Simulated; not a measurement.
# GaS (P6_3/mmc): band gap by G0W0 on PBE, part 2 of 3

Wanted: the gap of GaS (P6_3/mmc) with a many-body correction, and the time that it takes.

PBE, then G0W0 on it, plane waves, PAW. Known limits of the many-body steps: finite bands, screening cutoff and k mesh; no spin-orbit coupling in G0W0; d shells not analysed.

So far. Step 2 (Bands along the symmetry lines): Over mesh and path the gap is 1.577 eV, from k = Γ to k = (0.500, 0.000, 0.000). The least direct gap found is 1.644 eV, at k = Γ.

### 3. One-shot GW

G0W0 replaces the xc potential by a self-energy built once from the orbitals of the start. Levels are corrected in the window of bands that the input names, at points of the mesh.

This step: G0W0 on PBE, plane waves, PAW.

The input, input.yaml:

```yaml
crystal:
  lattice:
    - [3.585, 0.0, 0.0]
    - [-1.7925, 3.1047010726, 0.0]
    - [0.0, 0.0, 15.5]
  atoms:
    - { symbol: Ga, position: [0.3333333333, 0.6666666667, 0.17] }
    - { symbol: Ga, position: [0.6666666667, 0.3333333333, 0.67] }
    - { symbol: Ga, position: [0.3333333333, 0.6666666667, 0.33] }
    - { symbol: Ga, position: [0.6666666667, 0.3333333333, 0.83] }
    - { symbol: S, position: [0.3333333333, 0.6666666667, 0.6] }
    - { symbol: S, position: [0.6666666667, 0.3333333333, 0.1] }
    - { symbol: S, position: [0.3333333333, 0.6666666667, 0.9] }
    - { symbol: S, position: [0.6666666667, 0.3333333333, 0.4] }
kpoints:
  mp_grid: { grid: [6, 6, 2] }
hamiltonian:
  xc: pbe
scf:
  occupations: { method: fixed }
gw:
  n_empty_bands: 1278
  ecut_chi: 220.0
  qp_bands: [v2, c2]
  qp_kpoints: band_edges
  screening: { model: contour_deformation }
```

Command:

```bash
dft run input.yaml --threads 3 --pin off --max-ram 64512MiB --backend cuda --events-out ev --progress --plain --runs-dir out --devices 1 --max-vram 24GiB  # rebuilt from the run's record
```

Numbers of over 12 decimals in the logs are rounded to 6 here.

The log of the run:

```text
GPUs: using 1 of 1 available (devices: 1).
[...]
GPU FFT provider: cuFFT
GPU libraries: cuBLAS 13.8.2, cuFFT 12.4.0, cuSOLVER 12.3.4
Crystal: 8 atoms, lattice volume = 172.520 Å³
Basis set: ecut = 420 eV, 3333 PW (Γ)
Bands: 46, of which v1, the nominal top of the filled ones, is band 38 counted from 1 (37 counted from 0)
Symmetry: 24 space group operations
[...]
k-points: 14 of 72
[...]
GPU buffer pool allocated for 62208 grid points (all kernels)
[...]
SCF iter   1: F=—  HF=-18745.454838 eV  |F-HF|=—  |Δ(HF+E_count)|=         —  Δρ=1.20e-3  dr2=2.10e-3  ethr=1.77e-3  ⟨swp⟩=4.6  Hψ=2102  notcnv=0  defer=70
[...]
SCF iter   6: F=-18745.455248 eV  HF=-18745.455248 eV  |F-HF|=1.19e-7  |Δ(HF+E_count)|=   1.83e-6  Δρ=6.23e-6  dr2=8.73e-8  ethr=1.32e-10  ⟨swp⟩=7.9  Hψ=2454  notcnv=0
SCF 1 converged in 6 iterations: F = -18745.455248 eV  dr2 = 8.73e-8
[...]
NSCF: frozen V_eff on 14 k-points
the band table was solved once the SCF had ended and its energy, with any forces and stress, was formed, with the checks that follow a solve (2394 applications of the Hamiltonian). They found nothing against the state; the energy, forces and stress were not computed again (output.eigenvalues in the input reference)
[...]
G₀W₀ screening: q 1/14
[... further progress lines ...]
SCF converged after 6 iterations
Free energy (F): -18745.455248 eV
[...]
Internal energy: -18745.455248 eV  (E = F + TS)
E sigma→0 (E₀):  -18745.455248 eV
Fermi energy:    6.352174 eV
[...]
--- Band table (eV; the first three rows and the last of 14) ---
  k-point 0: bands = [... 34 lower, 4.9021, 4.9269, 4.9269, 6.3522, 7.9957, 8.6947, 9.1915, 9.4005, ... 4 higher]
  k-point 1: bands = [... 34 lower, 4.8968, 4.8968, 5.6258, 5.6258, 8.4362, 8.4362, 9.2779, 9.2779, ... 4 higher]
  k-point 2: bands = [... 34 lower, 4.4525, 4.5880, 5.2769, 6.1373, 9.0819, 9.3544, 9.4471, 9.7249, ... 4 higher]
  k-point 13: bands = [... 34 lower, 3.8033, 3.8033, 4.5171, 4.5171, 8.3517, 8.3517, 9.4114, 9.4114, ... 4 higher]
--- G₀W₀: contour deformation, 7 samples at zero and on the imaginary axis and 1 off it, 72 q-points, 1278 empty bands' worth ---
  eigenvalues of the whole cell's RPA ε∞ on this k-mesh (on a slab, of 1 + 4πα/V) = 5.3287, 6.8146, 6.8146; static W/v taken at q = 0 is 0.150645
  gw.qp_kpoints: band_edges: 11 of 14 stored k-points solved, in 1 pass; an edge of the gap read off the rows below is read off those points alone
    valence top: of the k-points left out ik 9 came nearest to being solved in a further pass, in band 38 (counted from 1, as in the quasiparticle table): it holds the edge there only if its correction is more favourable than any solved in that band by at least 0.824 eV; those differ by 0.114 eV
    conduction bottom: of the k-points left out ik 10 came nearest to being solved in a further pass, in band 39 (counted from 1, as in the quasiparticle table): it holds the edge there only if its correction is more favourable than any solved in that band by at least 0.721 eV; those differ by 0.244 eV
    ik  band        ε_KS         Σx   Σc(E_QP)       V_xc       Z   E_QP_lin       E_QP  E_QP is
     0    37      4.9269   -19.2720     1.8048   -16.6147  0.7565     4.0641     4.0744  root
     0    38      6.3522   -17.5461     1.1909   -15.5215  0.7639     5.5109     5.5185  root
     0    39      7.9957   -10.4477    -4.1228   -14.7564  0.7888     8.1818     8.1815  root
     0    40      8.6947   -10.5467    -4.2913   -15.0891  0.7793     8.9464     8.9457  root
     1    37      5.6258   -16.7470     1.2631   -14.6354  0.7627     4.7671     4.7773  root
     1    38      5.6258   -16.7470     1.2631   -14.6354  0.7627     4.7671     4.7773  root
     1    39      8.4362   -10.8221    -4.1219   -15.1455  0.7818     8.6382     8.6378  root
     1    40      8.4362   -10.8221    -4.1219   -15.1455  0.7818     8.6382     8.6378  root
     2    37      5.2769   -16.4010     1.4968   -13.9937  0.7621     4.3532     4.3664  root
     2    38      6.1373   -17.4548     1.2712   -15.3321  0.7635     5.2772     5.2857  root
     2    39      9.0819   -10.7743    -4.3477   -15.3865  0.7761     9.3472     9.3464  root
     2    40      9.3544   -10.7222    -4.4697   -15.4991  0.7710     9.6630     9.6617  root
     3    37      5.7691   -17.1035     1.3701   -14.8602  0.7627     4.8858     4.8960  root
     3    38      5.7691   -17.1035     1.3701   -14.8602  0.7627     4.8858     4.8960  root
     3    39      9.2041   -10.5616    -4.3761   -15.2105  0.7751     9.4778     9.4769  root
     3    40      9.2041   -10.5616    -4.3761   -15.2105  0.7751     9.4778     9.4769  root
     4    37      5.1575   -16.5467     1.4557   -14.1979  0.7612     4.2520     4.2644  root
     4    38      5.2506   -16.7326     1.4339   -14.3899  0.7631     4.3298     4.3418  root
     4    39      8.1754    -7.4846    -3.8354   -11.4029  0.7963     8.2583     8.2582  root
     4    40      8.6183    -9.5794    -4.1685   -13.9890  0.7847     8.8600     8.8594  root
     5    37      5.2174   -16.6917     1.4501   -14.3433  0.7618     4.3070     4.3192  root
     5    38      5.2174   -16.6917     1.4501   -14.3433  0.7618     4.3070     4.3192  root
     5    39      8.4153    -7.8626    -3.8954   -11.8637  0.7924     8.5211     8.5210  root
     5    40      8.4153    -7.8626    -3.8954   -11.8637  0.7924     8.5211     8.5210  root
     6    37      4.1610   -15.6155     1.6774   -13.0073  0.7561     3.2132     3.2303  root
     6    38      4.7147   -16.2099     1.4776   -13.8105  0.7628     3.7799     3.7929  root
     6    39      7.9280    -8.0888    -3.6509   -11.7885  0.7940     7.9768     7.9768  root
     6    40      8.0324    -9.2428    -3.9969   -13.4344  0.7911     8.2275     8.2272  root
     7    37      4.4414   -15.9782     1.5660   -13.4869  0.7599     3.5013     3.5162  root
     7    38      4.4414   -15.9782     1.5660   -13.4869  0.7599     3.5013     3.5162  root
     7    39      8.1355    -8.2865    -3.7480   -12.1132  0.7917     8.2142     8.2141  root
     7    40      8.1355    -8.2865    -3.7480   -12.1132  0.7917     8.2142     8.2141  root
     8    37      5.3987   -16.6888     1.4137   -14.3687  0.7640     4.4807     4.4924  root
     8    38      5.5839   -17.0915     1.4152   -14.7959  0.7617     4.6926     4.7035  root
     8    39      9.3033    -8.0452    -4.0602   -12.2463  0.7841     9.4444     9.4441  root
     8    40      9.4750   -10.6511    -4.4757   -15.4547  0.7701     9.8044     9.8030  root
    12    37      4.3999   -16.0174     1.4830   -13.5868  0.7648     3.4377     3.4523  root
    12    38      4.3999   -16.0174     1.4830   -13.5868  0.7648     3.4377     3.4523  root
    12    39      8.1238    -6.9463    -3.5920   -10.5675  0.7952     8.1530     8.1530  root
    12    40      8.6495    -7.6855    -3.7393   -11.4920  0.7869     8.7168     8.7167  root
    13    37      4.5171   -16.6499     1.6206   -14.0947  0.7597     3.5682     3.5826  root
    13    38      4.5171   -16.6499     1.6206   -14.0947  0.7597     3.5682     3.5826  root
    13    39      8.3517    -7.2154    -3.6547   -10.9147  0.7921     8.3962     8.3962  root
    13    40      8.3517    -7.2154    -3.6547   -10.9147  0.7921     8.3962     8.3962  root
```

Elapsed: 85 s, on 1 × NVIDIA H100 80GB HBM3 (shared by 3 runs) with 3 threads of AMD EPYC 7R13 (Zen 3), shared host; peak memory 5.7 GiB.

Numbers from this step:

| Quantity | Value |
| --- | --- |
| bands summed | 1316 |
| RPA ε∞ on this mesh (eigenvalues) | 5.329, 6.815, 6.815 |
| plane waves in the screening matrix | 1327 |
| q-points in the mesh | 72 |
| G0W0 gap over the corrected points | 2.458 eV |
| k of the valence top | 0, 0, 0 |
| k of the conduction bottom | 0, -0.5, 0 |
| starting gap on the mesh | 1.576 eV |
| Z at the valence top | 0.7639 |
| Z at the conduction bottom | 0.7940 |
| least direct G0W0 gap over the corrected points | 2.663 eV |

Over 11 of 14 irreducible mesh points the G0W0 gap is 2.458 eV, from k = Γ to k = (0.000, -0.500, 0.000). The PBE gap of this run on the mesh is 1.576 eV. The two states that bound the G0W0 gap lie that far apart at the start, so the correction of the gap is 2.458 − 1.576 = +0.882 eV. The start of this run differs from the step before in mesh (12×12×2 and 6×6×2).

Labels follow the order of the start: v1 is the top filled band, c1 the lowest empty one; levels that stay degenerate share a row, the window can cut a multiplet, doubted levels are not marked in this list, bands outside the window were not corrected, and the list may be a part of the corrected levels. The levels before and after the correction (eV, zero at the valence-band top of each column):

```
           conduction bottom  valence top
Kohn-Sham               1.58         0.00
     G0W0               2.46         0.00
```

```
                   level  occupation  energy (eV)
Kohn-Sham           Γ v2           2       -1.425
Kohn-Sham           Γ v1           2        0.000
Kohn-Sham           Γ c1           0        1.643
Kohn-Sham           Γ c2           0        2.342
Kohn-Sham  (0 -0.5 0) v2           2       -2.191
Kohn-Sham  (0 -0.5 0) v1           2       -1.637
Kohn-Sham  (0 -0.5 0) c1           0        1.576
Kohn-Sham  (0 -0.5 0) c2           0        1.680
     G0W0           Γ v2           2       -1.444
     G0W0           Γ v1           2        0.000
     G0W0           Γ c1           0        2.663
     G0W0           Γ c2           0        3.427
     G0W0  (0 -0.5 0) v2           2       -2.288
     G0W0  (0 -0.5 0) v1           2       -1.726
     G0W0  (0 -0.5 0) c1           0        2.458
     G0W0  (0 -0.5 0) c2           0        2.709
```

The parts of the quasiparticle energy for the two states that bound the G0W0 gap, in eV on the run's own scale (QP = start + Σx + Σc − Vxc, with Σc at the quasiparticle energy):

```
             edge                       k  band  start       Σx      Σc      Vxc      Z     QP
      valence top                       Γ    38  6.352  −17.546   1.191  −15.521  0.764  5.519
conduction bottom  (0.000, -0.500, 0.000)    39  7.928   −8.089  −3.651  −11.789  0.794  7.977
```

### 4. Spin-orbit coupling in PBE

This run has two-component orbitals with spin-orbit coupling.

This step: DFT, PBE with spin-orbit coupling, plane waves, PAW.

input.yaml, the sections that differ from step 3:

```yaml
kpoints:
  mp_grid: { grid: [12, 12, 2] }
  band_path:
    path:
      - [0.0, 0.0, 0.0]
      - [0.5, 0.0, 0.0]
      - [0.33333333, 0.33333333, 0.0]
      - [0.0, 0.0, 0.5]
      - [0.5, 0.0, 0.5]
      - [0.33333333, 0.33333333, 0.5]
    npoints: 1
scf:
  occupations: { method: fixed }
  n_extra_bands: 12
magnetization:
  noncollinear: true
  spin_orbit: true
output:
  eigenvalues: true
# crystal, hamiltonian: as in step 3
# gw: removed
```

The log of the run:

```text
[...]
GPUs: using 1 of 1 available (devices: 1).
[...]
non-collinear run that drives no moment, with spin-orbit: no starting moment large enough to seed its density (crystal.atoms[].spin), no starting occupations that ask for one, no magnetisation constraint and no magnetic field, so the semilocal B_xc is pinned to zero
[...]
GPU FFT provider: cuFFT
GPU libraries: cuBLAS 13.8.2, cuFFT 12.4.0, cuSOLVER 12.3.4
Crystal: 8 atoms, lattice volume = 172.520 Å³
Basis set: ecut = 420 eV, 3333 PW (Γ)
Bands: 88, of which v1, the nominal top of the filled ones, is band 76 counted from 1 (75 counted from 0)
Symmetry: 24 space group operations + 24 with time reversal
[...]
k-points: 38 of 288
Projection manifold: j_resolved (fully-relativistic pseudo-atomic orbitals)
[...]
GPU buffer pool allocated for 62208 grid points (all kernels)
[...]
SCF iter   1: F=—  HF=-18747.840560 eV  |F-HF|=—  |Δ(HF+E_count)|=         —  Δρ=4.49e-2  dr2=9.38e0  dr2_m=0.00e0 (ungated)  ethr=3.10e-3  |M|=0.00e0 ∫|m|=0.00e0 μB  |m|>n=0.0e0 m-floor=0.0e0 τ_xc=0.0e0  β_m=0.30  ⟨swp⟩=4.5  Hψ=6847  notcnv=0  defer=278
[...]
spin=Noncollinear: Resta preconditioning applied to the charge; magnetization (m_x, m_y, m_z) channels mix plain (no charge-response kernel on spin).
SCF iter   2: F=—  HF=-18746.508628 eV  |F-HF|=—  |Δ(HF+E_count)|=    1.33e0  Δρ=2.97e-2  dr2=2.99e0  dr2_m=0.00e0 (ungated)  ethr=3.10e-3  |M|=0.00e0 ∫|m|=0.00e0 μB  |m|>n=0.0e0 m-floor=0.0e0 τ_xc=0.0e0  β_m=0.50  ⟨swp⟩=3.0  Hψ=2413  notcnv=0  defer=276
[...]
SCF iter   9: F=-18745.813472 eV  HF=-18745.813472 eV  |F-HF|=1.02e-7  |Δ(HF+E_count)|=   2.87e-6  Δρ=4.29e-6  dr2=3.77e-8  dr2_m=0.00e0 (ungated)  ethr=1.32e-10  |M|=0.00e0 ∫|m|=0.00e0 μB  |m|>n=0.0e0 m-floor=0.0e0 τ_xc=0.0e0  ⟨swp⟩=11.0  Hψ=6627  notcnv=0
SCF 1 converged in 9 iterations: F = -18745.813472 eV  dr2 = 3.77e-8
[...]
SCF converged after 9 iterations
Magnetization: |M| = 0.0000 μB,  M = (+0.0000, +0.0000, +0.0000) μB
Absolute magnetization: 0.0000 μB (∫|m|)
  site 0: m = (+0.0000, +0.0000, +0.0000) μB, |m| = 0.0000 μB  (R = 0.96 Å)
  site 1: m = (+0.0000, +0.0000, +0.0000) μB, |m| = 0.0000 μB  (R = 0.96 Å)
  site 2: m = (+0.0000, +0.0000, +0.0000) μB, |m| = 0.0000 μB  (R = 0.96 Å)
  site 3: m = (+0.0000, +0.0000, +0.0000) μB, |m| = 0.0000 μB  (R = 0.96 Å)
  site 4: m = (+0.0000, +0.0000, +0.0000) μB, |m| = 0.0000 μB  (R = 0.96 Å)
  site 5: m = (+0.0000, +0.0000, +0.0000) μB, |m| = 0.0000 μB  (R = 0.96 Å)
  site 6: m = (+0.0000, +0.0000, +0.0000) μB, |m| = 0.0000 μB  (R = 0.96 Å)
  site 7: m = (+0.0000, +0.0000, +0.0000) μB, |m| = 0.0000 μB  (R = 0.96 Å)
Free energy (F): -18745.813472 eV
[...]
Internal energy: -18745.813472 eV  (E = F + TS)
E sigma→0 (E₀):  -18745.813472 eV
Fermi energy:    6.351578 eV
[...]
--- Band table (eV; the first three rows and the last of 38) ---
  k-point 0: bands = [... 72 lower, 4.9588, 4.9588, 6.3516, 6.3516, 7.9945, 7.9945, 8.6929, 8.6929, ... 8 higher]
  k-point 1: bands = [... 72 lower, 5.6264, 5.6264, 5.6264, 5.6264, 8.4347, 8.4347, 8.4347, 8.4347, ... 8 higher]
  k-point 2: bands = [... 72 lower, 5.1368, 5.1368, 6.3070, 6.3070, 8.4436, 8.4436, 9.0115, 9.0115, ... 8 higher]
  k-point 37: bands = [... 72 lower, 4.5053, 4.5053, 4.5250, 4.5250, 8.3410, 8.3410, 8.3608, 8.3608, ... 8 higher]
```

Run time: 8.9 s. Hardware: 1 × NVIDIA H100 80GB HBM3 (shared by 3 runs) with 3 threads; peak memory 1.1 GiB.

Numbers from this step:

```
gap                  : 1.575 eV
valence top at       : Γ
conduction bottom at : M
least direct gap     : 1.643 eV
```

Over mesh and listed points the gap is 1.575 eV, from k = Γ to k = (0.500, 0.000, 0.000). The least direct gap found is 1.643 eV, at k = Γ. PBE+SOC against PBE: 1.575 − 1.577 = −0.002 eV, with the same mesh, set of files (read in its fully relativistic form for the spin-orbit run) and cutoff, and both edges at the same k points. The spin-orbit run sees mesh and listed points alone, so its gap is an upper bound: the coupling can move an edge off these points, and the change over the zone, its sign included where it is small, is not known.

(Continued in part 3 of 3.)

[Paths, hosts, dates, memory and timing lines, banners, echoed tables and standing remarks are left out of the program output.]

[Logs are printed without paths, hosts, clocks, repeated set-up lines and the standing remarks that a program may print on its own settings, such as how far it seeks lower states.]

[Runs of the session that timed out or met a known fault of the program may be left out.]

[Cells called generated may have been cut or substituted from an entry of the Crystallography Open Database or the Materials Project.]

[Hosts, paths, dates, database ids (printed as entryN), source tags and the programs' standing remarks are cut or masked in the printed files.]

[Where an RPA ε∞ is given, it is that of the G0W0 mesh and is not shown converged in it. Names of k-points follow the symmetry that the program found, which can be lower than the space group named. Band edges on a path are those of the sampled points; other points can move an edge, and change direct to indirect where valleys lie close.]

[Hybrid gaps are those of their k-mesh and are not shown converged in it.]
